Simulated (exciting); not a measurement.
**Sn L₃-edge absorption of SnS2 (Berndtite-2T), all-electron BSE**

How far do the exchange and direct terms reshape the Sn L₃ edge of SnS2 (Berndtite-2T)?

Main program and level: exciting sodium; X-ray absorption, core-level Bethe-Salpeter equation, exchange and statically screened direct term, Tamm-Dancoff, all-electron LAPW+lo PBEsol.

The database entry behind the starting cell differs from later determinations by our own check (c about 0.5 % short), so it need not match the best structure at ambient conditions.

## Step 1: Set-up

It takes space group P-3m1 (No. 164, trigonal). Conventional cell: a = 3.639 Å, b = 3.639 Å, c = 5.868 Å, α = 90.00°, β = 90.00°, γ = 120.00°. Nearest to Sn lie 6 S at 2.56 Å. S has 3 Sn at 2.56 Å nearest. Farther neighbours and most contacts between anions are not listed.

Structure file:

```cif
data_structure
_symmetry_space_group_name_H-M 'P-3m1'
_symmetry_Int_Tables_number 164
_cell_length_a 3.6390
_cell_length_b 3.6390
_cell_length_c 5.8680
_cell_angle_alpha 90.000
_cell_angle_beta 90.000
_cell_angle_gamma 120.000
_cell_volume 67.30
loop_
_atom_site_label
_atom_site_type_symbol
_atom_site_symmetry_multiplicity
_atom_site_Wyckoff_symbol
_atom_site_fract_x
_atom_site_fract_y
_atom_site_fract_z
_atom_site_occupancy
Sn1 Sn 1 a 0.00000 0.00000 0.00000 1
S1 S 2 d 0.66667 0.33333 0.75000 1
```

Differences between curves are given as r.m.s. difference over r.m.s. height.

## Step 2: The self-consistent potential

The species files are the program's own, with muffin-tin radii set in the input.

Contents of input.xml:

```
<input>
  <title>SnS2</title>
  <structure speciespath="." autormt="false" epslat="1.0e-5">
    <crystal>
      <basevect>6.8767133663 0.0000000000 0.0000000000</basevect>
      <basevect>-3.4383566831 5.9554084698 0.0000000000</basevect>
      <basevect>0.0000000000 0.0000000000 11.0889128973</basevect>
    </crystal>
    <species speciesfile="Sn.xml" rmt="2.300">
      <atom coord="0.0000000000 0.0000000000 0.0000000000"/>
    </species>
    <species speciesfile="S.xml" rmt="2.300">
      <atom coord="0.6666666667 0.3333333333 0.7500000000"/>
      <atom coord="0.3333333333 0.6666666667 0.2500000000"/>
    </species>
  </structure>
  <groundstate do="fromscratch" xctype="GGA_PBE_SOL" ngridk="5 5 2" rgkmax="7" gmaxvr="14" nempty="8" swidth="0.001" maxscl="100" epsengy="1e-5"/>
</input>
```

Launch:

```
> OMP_NUM_THREADS=1 mpirun -n 2 exciting
```

Log:

```text
EXCITING SODIUM started
********************************************************************************
* Ground-state run starting from atomic densities                              *
********************************************************************************
+ Starting initialization                                                      +
 Lattice vectors (cartesian) :
      6.8767133663      0.0000000000      0.0000000000
     -3.4383566831      5.9554084698      0.0000000000
      0.0000000000      0.0000000000     11.0889128973
 Reciprocal lattice vectors (cartesian) :
      0.9136901558      0.5275192574     -0.0000000000
      0.0000000000      1.0550385148      0.0000000000
      0.0000000000     -0.0000000000      0.5666186907
 Unit cell volume                           :     454.1313138095
 Brillouin zone volume                      :       0.5462081251
 Species :    1 (Sn)
     parameters loaded from                 :    Sn.xml
     name                                   :    tin
     nuclear charge                         :     -50.00000000
     electronic charge                      :      50.00000000
     atomic mass                            :  216395.09200000
     muffin-tin radius                      :       2.30000000
     # of radial points in muffin-tin       :     400
     atomic positions (lattice) :
       1 :   0.00000000  0.00000000  0.00000000
 Species :    2 (S)
     parameters loaded from                 :    S.xml
     name                                   :    sulphur
     nuclear charge                         :     -16.00000000
     electronic charge                      :      16.00000000
     atomic mass                            :   58452.74216000
     muffin-tin radius                      :       2.30000000
     # of radial points in muffin-tin       :     300
     atomic positions (lattice) :
       1 :   0.66666667  0.33333333  0.75000000
       2 :   0.33333333  0.66666667  0.25000000
 Total number of atoms per unit cell        :       3
 Spin treatment                             :    spin-unpolarised
 Number of Bravais lattice symmetries       :      24
 Number of crystal symmetries               :      12
 k-point grid                               :       5    5    2
 Total number of k-points                   :      10
 k-point set is reduced with crystal symmetries
 R^MT_min * |G+k|_max (rgkmax)              :       7.00000000
 Species with R^MT_min                      :       1 (Sn)
 Maximum |G+k| for APW functions            :       3.04347826
 Maximum |G| for potential and density      :      14.00000000
 G-vector grid sizes                        :      32    32    50
 Total number of G-vectors                  :   21049
 Maximum angular momentum used for
     APW functions                          :       8
     computing H and O matrix elements      :       8
     potential and density                  :       8
     inner part of muffin-tin               :       2
 Total nuclear charge                       :     -82.00000000
 Total electronic charge                    :      82.00000000
 Total core charge                          :      50.00000000
 Total valence charge                       :      32.00000000
 Number of empty states                     :       8
 Total number of valence states             :      25
 Maximum Hamiltonian size                   :     258
 Maximum number of plane-waves              :     233
 Total number of local-orbitals             :      25
 Exchange-correlation type                  :      22
     PBEsol, Phys. Rev. Lett. 100, 136406 (2008)
     Generalised gradient approximation (GGA)
 Smearing scheme                            :    Gaussian
 Smearing width                             :       0.00100000
 Using multisecant Broyden potential mixing
+ Ending initialization                                                        +
********************************************************************************
* Groundstate module started                                                   *
********************************************************************************
 Output level for this task is set to normal
+ Self-consistent loop started                                                 +
 Density and potential initialised from atomic data
+ SCF iteration number :    1                                                  +
 Total energy                               :     -6967.93852727
 _______________________________________________________________
 Fermi energy                               :         0.16050660
 Kinetic energy                             :      7307.21293505
 Coulomb energy                             :    -14062.50821244
 Exchange energy                            :      -208.12452014
 Correlation energy                         :        -4.51872974
 DOS at Fermi energy (states/Ha/cell)       :         0.00000000
 Electron charges :
     core                                   :        50.00000000
     core leakage                           :         0.00048108
     valence                                :        32.00000000
     interstitial                           :         4.95277337
     charge in muffin-tin spheres :
                  atom     1    Sn          :        47.11807414
                  atom     2     S          :        14.96457624
                  atom     3     S          :        14.96457624
     total charge in muffin-tins            :        77.04722663
     total charge                           :        82.00000000
 Estimated fundamental gap                  :         0.07740994
        valence-band maximum at    1      0.0000  0.0000  0.0000
     conduction-band minimum at    8      0.4000  0.0000  0.5000
[... further iterations ...]
| Convergence targets achieved. Performing final SCF iteration                 +
 Total energy                               :     -6973.51808370
 _______________________________________________________________
 Fermi energy                               :         0.16502083
 Kinetic energy                             :      7302.09813606
 Coulomb energy                             :    -14062.99567152
 Exchange energy                            :      -208.09756939
 Correlation energy                         :        -4.52297885
 DOS at Fermi energy (states/Ha/cell)       :         0.00000000
 Electron charges :
     core                                   :        50.00000000
     core leakage                           :         0.00047232
     valence                                :        32.00000000
     interstitial                           :         5.11591489
     charge in muffin-tin spheres :
                  atom     1    Sn          :        47.31526925
                  atom     2     S          :        14.78440793
                  atom     3     S          :        14.78440793
     total charge in muffin-tins            :        76.88408511
     total charge                           :        82.00000000
 Estimated fundamental gap                  :         0.05775608
        valence-band maximum at    1      0.0000  0.0000  0.0000
     conduction-band minimum at    8      0.4000  0.0000  0.5000
+ Self-consistent loop stopped                                                 +
 STATE.OUT is written
********************************************************************************
* Groundstate module stopped                                                   *
********************************************************************************
 Total time spent (seconds)                 :        20.55
- CAUTION! Warnings have been written in file WARNING.OUT !                    -
| EXCITING SODIUM stopped                                                      =
```

Run time: 22 s. Hardware: 2 MPI ranks of Arm Neoverse V2, shared host.

The warnings file holds hints only, no warning.

The mesh shows a gap of 1.57 eV. Core levels (Dirac, from the valence top):

```csv
atom,level,energy (eV)
Sn,2s1/2,-4369.1
Sn,2p1/2,-4081.4
Sn,2p3/2,-3850.9
Sn,3s1/2,-838.9
Sn,3p1/2,-722.0
Sn,3p3/2,-679.9
Sn,3d3/2,-473.1
Sn,3d5/2,-464.4
Sn,4s1/2,-128.7
```

## Step 3: A richer basis for the empty states

Each species file gets more local orbitals, built from u and its energy derivative at 0.15 Ha and u at 0.9 Ha.

input.xml is that of step 2.

Contents of SPECIES.xml, added lines:

```
<lo l="L">  <!-- L = 0, 1, 2 -->
  <wf matchingOrder="0" trialEnergy="0.1500" searchE="false"/>
  <wf matchingOrder="1" trialEnergy="0.1500" searchE="false"/>
  <wf matchingOrder="0" trialEnergy="0.9000" searchE="false"/>
</lo>
```

Launch:

```
> OMP_NUM_THREADS=1 mpirun -n 2 exciting
```

Log:

```text
EXCITING SODIUM started
********************************************************************************
* Ground-state run starting from atomic densities                              *
********************************************************************************
+ Starting initialization                                                      +
[... lattice and species ...]
 Spin treatment                             :    spin-unpolarised
 Number of Bravais lattice symmetries       :      24
[...]
+ Self-consistent loop stopped                                                 +
 STATE.OUT is written
********************************************************************************
* Groundstate module stopped                                                   *
********************************************************************************
 Total time spent (seconds)                 :        17.59
- CAUTION! Warnings have been written in file WARNING.OUT !                    -
| EXCITING SODIUM stopped                                                      =
[key lines of the parts left out:]
Total energy                               :     -6973.51897807
Fermi energy                               :         0.16555096
```

Wall time 20 s (2 MPI ranks).

Against the first ground state the total energy moves by -8 meV an atom and the gap by 0.00 eV.

[end of part 1 of 3]

[Banner, clock and machine lines of the logs are left out without a mark of their own.]

[Logs are printed without paths, hosts, clocks, repeated set-up lines and the standing remarks that a program may print on its own settings, such as how far it seeks lower states.]

[Hosts, paths, dates, database ids (printed as entryN), source tags and the programs' standing remarks are cut or masked in the printed files.]
